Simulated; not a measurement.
## Moving the knobs of a GW run on Ta3N5 (Cmcm)

A base run on Ta3N5 (Cmcm), then changed inputs.

Method: G0W0 on r2SCAN, plane waves, PAW.

### Step 1. Set-up

Symmetry: Cmcm, No. 63, orthorhombic system. Conventional cell: a = 3.886 Å, b = 10.212 Å, c = 10.262 Å, α = 90.00°, β = 90.00°, γ = 90.00°. Nearest to Ta lie 6 N at 2.04 to 2.14 Å. Nearest to Ta lie 6 N at 1.96 to 2.24 Å. Nearest to N lie 4 Ta at 2.06 to 2.22 Å. Nearest to N lie 3 Ta at 1.96 to 2.04 Å. N has 4 Ta at 2.03 to 2.24 Å nearest. Farther neighbours and most contacts between anions are not listed.

Coordinates:

```cif
data_structure
_symmetry_space_group_name_H-M 'P 1'
_symmetry_Int_Tables_number 1
_cell_length_a 5.4631
_cell_length_b 5.4631
_cell_length_c 10.2624
_cell_angle_alpha 90.000
_cell_angle_beta 90.000
_cell_angle_gamma 138.330
_cell_volume 203.63
loop_
_atom_site_label
_atom_site_type_symbol
_atom_site_fract_x
_atom_site_fract_y
_atom_site_fract_z
_atom_site_occupancy
Ta1 Ta 0.80290 0.19710 0.25000 1
Ta2 Ta 0.19710 0.80290 0.75000 1
Ta3 Ta 0.86545 0.13455 0.55906 1
Ta4 Ta 0.13455 0.86545 0.05906 1
Ta5 Ta 0.13455 0.86545 0.44094 1
Ta6 Ta 0.86545 0.13455 0.94094 1
N7 N 0.23678 0.76322 0.25000 1
N8 N 0.76322 0.23678 0.75000 1
N9 N 0.95299 0.04701 0.11949 1
N10 N 0.04701 0.95299 0.61949 1
N11 N 0.04701 0.95299 0.88051 1
N12 N 0.95299 0.04701 0.38051 1
N13 N 0.69138 0.30862 0.07378 1
N14 N 0.30862 0.69138 0.57378 1
N15 N 0.30862 0.69138 0.92622 1
N16 N 0.69138 0.30862 0.42622 1
```

The cell and positions come from the Crystallography Open Database and are kept as given unless a step says otherwise. Spin-orbit coupling is left out unless a step names it. The default PAW set here is soft_2. Its files were made with PBE.

### Step 2. The base run: 4×4×2 mesh, 476 empty bands, screening to 102 eV

G0W0 replaces the xc potential by the self-energy, built once from these orbitals. Only a window of levels is corrected, while the sums run over the empty bands that the input names.

input.yaml reads:

```yaml
crystal:
  lattice:
    - [1.9431, -5.1059, 0.0]
    - [1.9431, 5.1059, 0.0]
    - [0.0, 0.0, 10.2624]
  atoms:
    - { symbol: Ta, position: [0.8029, 0.1971, 0.25] }
    - { symbol: Ta, position: [0.1971, 0.8029, 0.75] }
    - { symbol: Ta, position: [0.86545, 0.13455, 0.55906] }
    - { symbol: Ta, position: [0.13455, 0.86545, 0.05906] }
    - { symbol: Ta, position: [0.13455, 0.86545, 0.44094] }
    - { symbol: Ta, position: [0.86545, 0.13455, 0.94094] }
    - { symbol: "N", position: [0.23678, 0.76322, 0.25] }
    - { symbol: "N", position: [0.76322, 0.23678, 0.75] }
    - { symbol: "N", position: [0.95299, 0.04701, 0.11949] }
    - { symbol: "N", position: [0.04701, 0.95299, 0.61949] }
    - { symbol: "N", position: [0.04701, 0.95299, 0.88051] }
    - { symbol: "N", position: [0.95299, 0.04701, 0.38051] }
    - { symbol: "N", position: [0.69138, 0.30862, 0.07378] }
    - { symbol: "N", position: [0.30862, 0.69138, 0.57378] }
    - { symbol: "N", position: [0.30862, 0.69138, 0.92622] }
    - { symbol: "N", position: [0.69138, 0.30862, 0.42622] }
kpoints:
  mp_grid: { grid: [4, 4, 2] }
hamiltonian:
  xc: r2scan
scf:
  occupations: { method: fixed }
gw:
  n_empty_bands: 476
  ecut_chi: 102
  qp_bands: [v4, c4]
  qp_kpoints: band_edges
  screening: { model: contour_deformation }
```

Command:

```bash
dft run input.yaml --threads 3 --pin off --max-ram 92160MiB --backend cuda --events-out ev --progress --plain --runs-dir out --devices 1 --max-vram 13GiB
```

Numbers of over 12 decimals in the logs are rounded to 6 here.

Output:

```text
GPUs: using 1 of 1 available (devices: 1).
Engine: dft, x86_64-unknown-linux-gnu
Pseudopotentials: kind: paw
Pseudopotential: Ta, paw, valence charge 13, recommended cutoff 500 eV (meta_gga), Ta.paw
Pseudopotential: N, paw, valence charge 5, recommended cutoff 500 eV (meta_gga), N.paw
Functional definition: r2SCAN
  parameter k0 = 0.174
  parameter k1 = 0.065
  parameter a1 = 4.9479
  exchange = r2scan_x(k0 = k0, k1 = k1, a1 = a1)
  correlation = r2scan_c
device memory: the entry about to start is reckoned to put 4.1 GiB on a device that reports 46.4 GiB free (of which the cap on the GPU budget leaves the run 13.0 GiB)
GPU FFT provider: cuFFT
GPU libraries: cuBLAS 13.8.2, cuFFT 12.4.0, cuSOLVER 12.3.4
Crystal: 16 atoms, lattice volume = 203.632 Å³
Basis set: ecut = 500 eV, 5109 PW (Γ), exchange–correlation on 160×160×300 points (64 copies of the dense FFT grid, shifted against one another)
Bands: 80, of which v1, the nominal top of the filled ones, is band 64 counted from 1 (63 counted from 0)
Symmetry: 8 space group operations
Space group: Cmcm (ITA 63), of the structure as read, at distance tolerance 5.9e-5 Å
k-points: 14 of 32
Non-local potential: Ta, projectors of the file, l = 0: 3, l = 1: 2, l = 2: 2, l = 3: 1
Non-local potential: N, projectors of the file, l = 0: 2, l = 1: 2, l = 2: 1
PAW form: soft (Blöchl's): semilocal exchange-correlation on the pseudo side does not see the compensation charge
PAW frozen core: Ta, regenerated for the run's functional (the file was generated under x = pbe(κ = 0.804, μ = 0.219515), c = pbe(β = 0.066725))
PAW frozen core: N, regenerated for the run's functional (the file was generated under x = pbe(κ = 0.804, μ = 0.219515), c = pbe(β = 0.066725))
PAW one-centre angular grid: Ta, 590 points (default); XC on 160 Gauss nodes
PAW one-centre angular grid: N, 302 points (default); XC on 160 Gauss nodes
Initial density: superposition of atomic densities (neutral atoms: chi_scale 0, normalization atom), corrected by the library's trained network
Initial wavefunctions: pseudopotential atomic-orbital guess
GPU buffer pool allocated for 120000 grid points (all kernels)
GPU transforms: local potential and band sums: pruned to the plane-wave sphere, on 40×40×75
Functional: x = r2scan, c = r2scan; τ floored in thin density (d = 2e-4 eV/Å³)
SCF iter   1: F=—  HF=-63534.127564 eV  |F-HF|=—  |Δ(HF+E_count)|=         —  Δρ=1.31e-2  dr2=3.84e-1  dr2_τ=1.48e0  ethr=1.77e-3  ⟨swp⟩=5.0  Hψ=3961  notcnv=0  defer=183
preconditioner: auto → Resta (q_TF=auto, 2.525 Å⁻¹)  ε∞=6.3  [insulator: Δε(μ)=1.717 eV  Ē_g=10.089 eV  n_scr=56 (ndim 8)  ℏωp=23.3 eV  f_vac=0.062  ε∞_Penn≈6.3]
[...]
E_hartree    = 2647.983518
  E_xc         = -1824.678161
  E_vxc        = -2177.151734  (∫ρ·V_xc dr)
  E_paw        = -51826.100912  (= ΣΔE_a)
  E_vpaw       = -918.333114  (= ΣTr[D̂ρ^β])
  E_aug_tail   = 0.000634  (compensation charges beyond the density's cutoff)
  E_vtau       = 114.574714  (kinetic-family band-sum trace: ∫τ·v_τ [+ j·A + Jᵃ·Aᵃ] dr)
  E_ewald      = -9103.438537
  E_core_change = -4.833327  (= ΣΔE_core)
  E_smearing   = -0.000000  (= −TS)
  E_closure    = 0.000000  (closes the sum)
  Σ components = -63534.352776   (vs F -63534.352776, Δ=0.00e0)
--- Band table (eV; the first three rows and the last of 14) ---
  k-point 0: bands = [... 60 lower, 10.8812, 11.1816, 11.4232, 11.7144, 13.5369, 13.8303, 14.2188, 14.5584, ... 12 higher]
  k-point 1: bands = [... 60 lower, 10.9728, 10.9728, 11.1652, 11.1652, 13.7059, 13.7059, 14.5992, 14.5992, ... 12 higher]
  k-point 2: bands = [... 60 lower, 10.7957, 10.9633, 11.1036, 11.6243, 14.0437, 14.6461, 14.7940, 14.9784, ... 12 higher]
  k-point 13: bands = [... 60 lower, 10.5070, 10.5070, 11.1057, 11.1057, 13.6557, 13.6557, 14.7747, 14.7747, ... 12 higher]
--- G₀W₀: contour deformation, 7 samples at zero and on the imaginary axis and 1 off it, 32 q-points, 476 empty bands' worth ---
  eigenvalues of the whole cell's RPA ε∞ on this k-mesh (on a slab, of 1 + 4πα/V) = 8.9872, 9.0658, 10.4937; static W/v taken at q = 0 is 0.103535
  gw.qp_kpoints: band_edges: 13 of 14 stored k-points solved, in 1 pass; an edge of the gap read off the rows below is read off those points alone
    valence top: of the k-points left out ik 7 came nearest to being solved in a further pass, in band 64 (counted from 1, as in the quasiparticle table): it holds the edge there only if its correction is more favourable than any solved in that band by at least 0.860 eV; those differ by 0.094 eV
    conduction bottom: of the k-points left out ik 7 came nearest to being solved in a further pass, in band 65 (counted from 1, as in the quasiparticle table): it holds the edge there only if its correction is more favourable than any solved in that band by at least 1.067 eV; those differ by 0.105 eV
    ik  band        ε_KS         Σx   Σc(E_QP)       V_xc       Z   E_QP_lin       E_QP  E_QP is
     0    61     10.8812   -21.2752     2.9977   -18.3941  0.7582    10.9977    10.9979  root
     0    62     11.1816   -21.6952     3.0466   -18.8222  0.7586    11.3546    11.3550  root
     0    63     11.4232   -22.5613     3.1044   -19.6687  0.7654    11.6344    11.6350  root
     0    64     11.7144   -21.5026     2.6668   -19.0567  0.7647    11.9346    11.9352  root
     0    65     13.5369   -13.2872    -4.6186   -18.3830  0.7866    14.0173    14.0141  root
     0    66     13.8303   -13.7054    -4.4976   -18.7172  0.7835    14.3484    14.3446  root
     0    67     14.2188   -13.5237    -4.5581   -18.6035  0.7833    14.7447    14.7406  root
     0    68     14.5584   -13.2366    -5.0858   -18.8393  0.7753    15.0800    15.0752  root
[...]
13    65     13.6557   -13.4783    -4.4779   -18.4430  0.7843    14.1458    14.1424  root
    13    66     13.6557   -13.4783    -4.4779   -18.4430  0.7843    14.1458    14.1424  root
    13    67     14.7747   -13.2426    -4.4328   -18.2378  0.7803    15.3420    15.3371  root
    13    68     14.7747   -13.2426    -4.4328   -18.2378  0.7803    15.3420    15.3371  root
[key lines of the parts left out:]
SCF converged after 8 iterations
Free energy (F): -63534.352776 eV
Fermi energy:    11.714369 eV
```

The job ended after 79 s (1 × NVIDIA H100 80GB HBM3 (shared by 6 runs) with 3 threads of AMD EPYC 7R13 (Zen 3), shared host; peak memory 2.7 GiB; 2 min of CPU time).

Reading the cycles: dr2 is the Hartree energy of the density residual (eV), the measure of convergence; HF is the Harris–Foulkes estimate of the energy, which meets the free energy F at convergence.

This step gave:

```
bands summed                                 : 540
RPA ε∞ on this mesh (eigenvalues)            : 8.987, 9.066, 10.49
plane waves in the screening matrix          : 475
q-points in the mesh                         : 32
G0W0 gap on the mesh                         : 1.814 eV
k of the valence top                         : 0, 0, 0
k of the conduction bottom                   : -0.5, -0.5, 0
starting gap on the mesh                     : 1.593 eV
Z at the valence top                         : 0.7647
Z at the conduction bottom                   : 0.7895
least direct G0W0 gap on the computed points : 2.051 eV
```

The gap on the mesh goes from 1.59 eV to 1.81 eV, a correction of +0.22 eV. Between the two edge states, bare exchange in place of the xc potential would open the gap by 7.48 eV, and correlation takes back 7.26 eV.

### Step 3. Variant: accuracy level

Edit input.yaml of step 2 so:

```diff
@@ -29,4 +29,4 @@
 gw:
-  n_empty_bands: 476
-  ecut_chi: 102
+  n_empty_bands: 462
+  ecut_chi: 100
   qp_bands: [v4, c4]
@@ -34 +34,2 @@
   screening: { model: contour_deformation }
+accuracy: low
```

Output:

```text
settings of this run that can trade accuracy for cost: accuracy: low. Do not mix this run's numbers with those of runs without the same settings; the input reference describes each key
GPUs: using 1 of 1 available (devices: 1).
[...]
GPU FFT provider: cuFFT
GPU libraries: cuBLAS 13.8.2, cuFFT 12.4.0, cuSOLVER 12.3.4
Crystal: 16 atoms, lattice volume = 203.632 Å³
Basis set: ecut = 500 eV, 5109 PW (Γ), exchange–correlation on 120×120×225 points (27 copies of the dense FFT grid, shifted against one another)
Bands: 80, of which v1, the nominal top of the filled ones, is band 64 counted from 1 (63 counted from 0)
[... 1 set-up line as in the run before ...]
[...]
k-points: 14 of 32
[...]
GPU buffer pool allocated for 120000 grid points (all kernels)
[...]
SCF iter   1: F=—  HF=-63534.127849 eV  |F-HF|=—  |Δ(HF+E_count)|=         —  Δρ=1.31e-2  dr2=3.84e-1  dr2_τ=1.48e0  ethr=1.77e-3  ⟨swp⟩=5.0  Hψ=3961  notcnv=0  defer=183
[...]
SCF iter   8: F=-63534.353069 eV  HF=-63534.353069 eV  |F-HF|=1.33e-8  |Δ(HF+E_count)|=   3.01e-7  Δρ=5.55e-6  dr2=9.49e-8  dr2_τ=1.44e-8  ethr=7.81e-11  ⟨swp⟩=12.4  Hψ=4482  notcnv=0
SCF 1 converged in 8 iterations: F = -63534.353069 eV  dr2 = 9.49e-8
[...]
NSCF: frozen V_eff on 14 k-points
[...]
G₀W₀ screening: q 1/14
[... further progress lines ...]
[...]
SCF converged after 8 iterations
Free energy (F): -63534.353069 eV
[...]
Internal energy: -63534.353069 eV  (E = F + TS)
E sigma→0 (E₀):  -63534.353069 eV
Fermi energy:    11.714362 eV
[...]
--- Band table (eV; the first three rows and the last of 14) ---
  k-point 0: bands = [... 60 lower, 10.8812, 11.1816, 11.4232, 11.7144, 13.5369, 13.8303, 14.2188, 14.5584, ... 12 higher]
  k-point 1: bands = [... 60 lower, 10.9728, 10.9728, 11.1652, 11.1652, 13.7059, 13.7059, 14.5992, 14.5992, ... 12 higher]
  k-point 2: bands = [... 60 lower, 10.7957, 10.9633, 11.1035, 11.6243, 14.0437, 14.6461, 14.7940, 14.9784, ... 12 higher]
  k-point 13: bands = [... 60 lower, 10.5069, 10.5069, 11.1057, 11.1057, 13.6557, 13.6557, 14.7747, 14.7747, ... 12 higher]
[...]
0    61     10.8812   -21.2752     3.0100   -18.3941  0.7585    11.0099    11.0102  root
     0    62     11.1816   -21.6953     3.0595   -18.8221  0.7588    11.3674    11.3679  root
     0    63     11.4232   -22.5613     3.1184   -19.6687  0.7656    11.6483    11.6490  root
     0    64     11.7144   -21.5026     2.6803   -19.0567  0.7649    11.9480    11.9487  root
     0    65     13.5369   -13.2872    -4.6096   -18.3830  0.7867    14.0264    14.0231  root
     0    66     13.8303   -13.7054    -4.4876   -18.7172  0.7837    14.3585    14.3545  root
     0    67     14.2188   -13.5237    -4.5486   -18.6035  0.7834    14.7543    14.7501  root
     0    68     14.5584   -13.2366    -5.0763   -18.8393  0.7754    15.0897    15.0847  root
[...]
13    65     13.6557   -13.4783    -4.4683   -18.4430  0.7845    14.1555    14.1520  root
    13    66     13.6557   -13.4783    -4.4683   -18.4430  0.7845    14.1555    14.1520  root
    13    67     14.7747   -13.2426    -4.4227   -18.2378  0.7804    15.3523    15.3472  root
    13    68     14.7747   -13.2426    -4.4227   -18.2378  0.7804    15.3523    15.3472  root
```

Run time: 48 s. Hardware: 1 × NVIDIA H100 80GB HBM3 (shared by 6 runs) with 3 threads; peak memory 2.4 GiB; 78 s of CPU time.

The G0W0 gap on the mesh is 1.809 eV.

Against the base:

| setting | base | variant |
| --- | --- | --- |
| empty bands | 476 | 462 |
| screening cutoff (eV) | 102 | 100 |
| accuracy | - | low |

| quantity | variant | base |
| --- | --- | --- |
| starting gap on the mesh | 1.593 | 1.593 |
| G0W0 gap on the mesh | 1.809 | 1.814 |
| least direct G0W0 gap on the computed points | 2.046 | 2.051 |
| Z at the valence top | 0.765 | 0.765 |
| Z at the conduction bottom | 0.790 | 0.790 |

### Step 4. Results

| Property | Result |
| --- | --- |
| base | 1.81 eV, 79 s |
| accuracy level | 1.81 eV, 48 s |

What this shows: Accuracy level: the gap moves by −0.005 eV. The variant differs from the base in empty bands, screening cutoff and accuracy together, so the change can't be laid to one of them. All runs here use a coarse mesh and modest cutoffs; they test settings and are not final values. The many-body steps are scalar-relativistic: spin-orbit coupling is not in them.

[Paths, hosts, dates, memory and timing lines, banners, echoed tables and standing remarks are left out of the program output.]

[Logs are printed without paths, hosts, clocks, repeated set-up lines and the standing remarks that a program may print on its own settings, such as how far it seeks lower states.]

[Runs of the session that timed out or met a known fault of the program may be left out.]

[Cells called generated may have been cut or substituted from an entry of the Crystallography Open Database or the Materials Project.]

[Hosts, paths, dates, database ids (printed as entryN), source tags and the programs' standing remarks are cut or masked in the printed files.]
